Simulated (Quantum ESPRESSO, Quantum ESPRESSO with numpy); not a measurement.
# What limits the mobility in BeS, part 2 of 2

Wanted: Fröhlich constants, polaron energies and a first estimate of mobilities in BeS.

Quantum ESPRESSO 7.5; DFT PBEsol, scalar-relativistic, plane waves, PseudoDojo norm-conserving pseudopotentials.

So far, mean eps_0 (ions relaxed, fixed cell): step 6 (modes, infrared intensities and the static constant) 7.32.

The database entry behind the starting cell differs from later determinations by our own check (0.1 to 0.3 % short, probably kX units), so it need not match the best structure at ambient conditions.

## (8) Models fed with these numbers

The masses and dielectric data now enter closed formulas: Feynman's polaron for polar coupling, and, with the potentials and the stiffness, relaxation times for acoustic, polar and impurity scattering.

This step: DFT PBEsol, scalar-relativistic, plane waves, PseudoDojo norm-conserving pseudopotentials (Quantum ESPRESSO with numpy post-processing).

This step gave:

| Item | Value |
| --- | --- |
| electron hydrogenic level | 91.1 meV, effective-mass donor or acceptor, conductivity mass and static constant |
| electron bohr radius | 10.8 Å |
| hole hydrogenic level | 156 meV, effective-mass donor or acceptor, conductivity mass and static constant |
| hole bohr radius | 6.32 Å |
| Fröhlich estimate of the gap shift | -84.2 meV, zero-point, weak-coupling estimate |
| Wannier exciton binding | 105, 57.5 meV, with eps_inf and with eps_static |

Parabolic valleys; elastic rates added, polar scattering with in-scattering (Rode's ladder). Electrons at 300 K, model:

| n = N_ionised (cm^-3) | mobility (cm²/Vs) | \|S\| (uV/K) | conductivity (S/cm) | power factor (uW/cm K²) |
| --- | --- | --- | --- | --- |
| 1.00e15 | 751 | 1017 | 0.12 | 0.125 |
| 1.00e16 | 685 | 824 | 1.1 | 0.746 |
| 1.00e17 | 485 | 639 | 7.77 | 3.18 |
| 1.00e18 | 236 | 459 | 37.8 | 7.96 |
| 1.00e19 | 134 | 264 | 214 | 15 |
| 1.00e20 | 91.7 | 98 | 1470 | 14.1 |

Parabolic valleys; elastic rates added, polar scattering with in-scattering (Rode's ladder). Holes at 300 K, model:

| n = N_ionised (cm^-3) | mobility (cm²/Vs) | \|S\| (uV/K) | conductivity (S/cm) | power factor (uW/cm K²) |
| --- | --- | --- | --- | --- |
| 1.00e15 | 199 | 1136 | 0.0318 | 0.041 |
| 1.00e16 | 191 | 940 | 0.306 | 0.27 |
| 1.00e17 | 161 | 751 | 2.57 | 1.45 |
| 1.00e18 | 99.2 | 571 | 15.9 | 5.18 |
| 1.00e19 | 53 | 384 | 84.9 | 12.5 |
| 1.00e20 | 44.4 | 181 | 711 | 23.3 |

Isotropic Froehlich model, one effective LO mode; binding, v, w, mass and radius near 0 K, while the mobility takes v and w at 300 K. Polarons, by row:

| carrier | Froehlich alpha | alpha hw (meV) | Feynman binding energy (meV) | v | w | model mass v²/w² (band masses) | radius (Å) | Hellwarth mobility at 300 K (cm²/Vs) |
| --- | --- | --- | --- | --- | --- | --- | --- | --- |
| electron | 0.392 | 32.4 | 32.7 | 2.99 | 2.9 | 1.06 | 44.1 | 420 |
| hole | 0.628 | 51.8 | 52.4 | 3.01 | 2.87 | 1.11 | 21.7 | 146 |

300 K, model. The mobility by carriers; values in cm²/Vs:

| carriers (cm^-3) | electron, mobility | hole, mobility |
| --- | --- | --- |
| 1.0e15 | 751 | 199 |
| 1.0e16 | 685 | 191 |
| 1.0e17 | 485 | 161 |
| 1.0e18 | 236 | 99.2 |
| 1.0e19 | 134 | 53 |
| 1.0e20 | 91.7 | 44.4 |

Models at n = N_ionised = 1e16 cm^-3; no intervalley or optical deformation scattering. Table of electron mobility by temperature; values in cm²/Vs:

| temperature (K) | Hellwarth polaron | acoustic | polar optical | impurity | total |
| --- | --- | --- | --- | --- | --- |
| 100 | 97100 | 12200 | 8.2e5 | 6160 | 3130 |
| 150 | 5790 | 6650 | 34700 | 9730 | 2630 |
| 200 | 1510 | 4320 | 6880 | 13600 | 1740 |
| 300 | 420 | 2350 | 1230 | 22200 | 685 |
| 400 | 228 | 1530 | 485 | 31700 | 338 |
| 500 | 159 | 1090 | 271 | 41900 | 207 |
| 700 | 105 | 660 | 140 | 64100 | 113 |

Models at n = N_ionised = 1e16 cm^-3; no intervalley or optical deformation scattering. Table of hole mobility by temperature; values in cm²/Vs:

| temperature (K) | Hellwarth polaron | acoustic | polar optical | impurity | total |
| --- | --- | --- | --- | --- | --- |
| 100 | 33900 | 2110 | 3.0e5 | 4850 | 1090 |
| 150 | 2020 | 1150 | 12700 | 7840 | 747 |
| 200 | 525 | 746 | 2510 | 11100 | 467 |
| 300 | 146 | 406 | 450 | 18400 | 191 |
| 400 | 79.4 | 264 | 177 | 26400 | 98.9 |
| 500 | 55.4 | 189 | 99.2 | 35200 | 62.3 |
| 700 | 36.7 | 114 | 51.2 | 54300 | 34.6 |

Formulas: α = (e²/4πε₀ħ)(1/ε∞ − 1/ε₀)√(m/2ħω) with the density-of-states mass of one valley; Feynman's variational v and w at temperature (Ōsaka), with Hellwarth's mobility on the conductivity mass; acoustic rate ∝ D² kT g(E)/C; Brooks–Herring impurities; elastic rates added at each energy, and the polar term solved with its in-scattering on Rode's ladder of energies E ± ħω; hydrogenic level 13.6 eV · m/ε₀² on the conductivity mass.

The models took:

| Property | Result |
| --- | --- |
| masses from | DFT PBEsol, scalar-relativistic, plane waves, PseudoDojo norm-conserving pseudopotentials  |
| coupling from | DFT PBEsol, scalar-relativistic, plane waves, PseudoDojo norm-conserving pseudopotentials  |
| ε∞ | 5.403  |
| ε static | 7.317  |
| LO energy | 82.5 meV, effective (Hellwarth-Biaggio B) |
| longitudinal modulus | 186 GPa |
| potential reference | deepest semicore band  |
| electron DOS mass | 0.398 m_e, one valley and band |
| electron conductivity mass | 0.359 m_e |
| electron valleys or bands | 3  |
| electron deformation potential | 7.32 eV (0.5 at least) |
| hole DOS mass | 1.02 m_e, one valley and band |
| hole conductivity mass | 0.613 m_e |
| hole valleys or bands | 3  |
| hole deformation potential | 6.66 eV (0.5 at least) |

## (9) What came out

| Item | Value |
| --- | --- |
| electron polaron | α = 0.392, binding 32.7 meV, Hellwarth mobility (polar modes) 420 cm²/Vs at 300 K |
| hole polaron | α = 0.628, binding 52.4 meV, Hellwarth mobility (polar modes) 146 cm²/Vs at 300 K |
| electron mobility, model, 300 K, 1e17 cm⁻³ | 485 cm²/Vs |
| hole mobility, model, 300 K, 1e17 cm⁻³ | 161 cm²/Vs |
| electron hydrogenic level | 91.1 meV, effective-mass donor or acceptor, conductivity mass and static constant |
| electron bohr radius | 10.8 Å |
| hole hydrogenic level | 156 meV, effective-mass donor or acceptor, conductivity mass and static constant |
| hole bohr radius | 6.32 Å |
| Fröhlich estimate of the gap shift | -84.2 meV, zero-point, weak-coupling estimate |
| Wannier exciton binding | 105, 57.5 meV, with eps_inf and with eps_static |

**Reading.** Both carriers couple weakly to the polar modes (α under 1), and a band picture holds. The continuum model cannot tell whether a carrier traps itself on a few atoms, as holes do in many halides and oxides. Two models stand side by side: the polaron model dresses the carrier and counts polar modes alone, while the relaxation-time model keeps the bare mass and adds acoustic and impurity scattering, so their mobilities need not agree. Hellwarth's formula also reads low where kT is well under the phonon energy, by about 3kT/2ħω. For electrons at 300 K and 1e16 cm⁻³ the polar optical scattering limits the model's mobility. For holes at 300 K and 1e16 cm⁻³ the acoustic scattering limits the model's mobility. These are closed-form models on parabolic, isotropic bands, good for trends. They leave out intervalley, optical deformation and piezoelectric scattering, so where polar coupling is weak the mobilities can be several times too high, for holes up to ten times. Semilocal functionals usually give gaps that are too small, and light masses that are too light along with them. Without spin–orbit coupling the valence top is threefold; the coupling would split off one band and change the heavy-hole masses.

Wall times in the study that this comes from, which may hold more runs than are used here (PBEsol, BeS, 2 atoms, cutoff 88 Ry), on shared hosts:

| program | run | k-mesh | hardware | runs | wall time |
| --- | --- | --- | --- | --- | --- |
| Quantum ESPRESSO's pw.x | SCF | 8×8×8 | 4 MPI ranks of Intel Xeon Platinum 8488C (Sapphire Rapids) | 1 | 3.9 s |
| Quantum ESPRESSO's pw.x | bands at fixed density | – | 4 MPI ranks of Intel Xeon Platinum 8488C (Sapphire Rapids) | 1 | 9.9 s |
| Quantum ESPRESSO's ph.x | phonons by linear response | 8×8×8 | 4 MPI ranks of Intel Xeon Platinum 8488C (Sapphire Rapids) | 1 | 34 s |
| Quantum ESPRESSO's dynmat.x | zone-centre modes, IR and Raman | 8×8×8 | 1 thread of Intel Xeon Platinum 8488C (Sapphire Rapids) | 2 | 0.6 to 0.61 s each |

Each time is that of one step. Some steps read the files of earlier runs, which need not all be listed here.

[Hosts, paths, dates, database ids (printed as entryN), source tags and the programs' standing remarks are cut or masked in the printed files.]
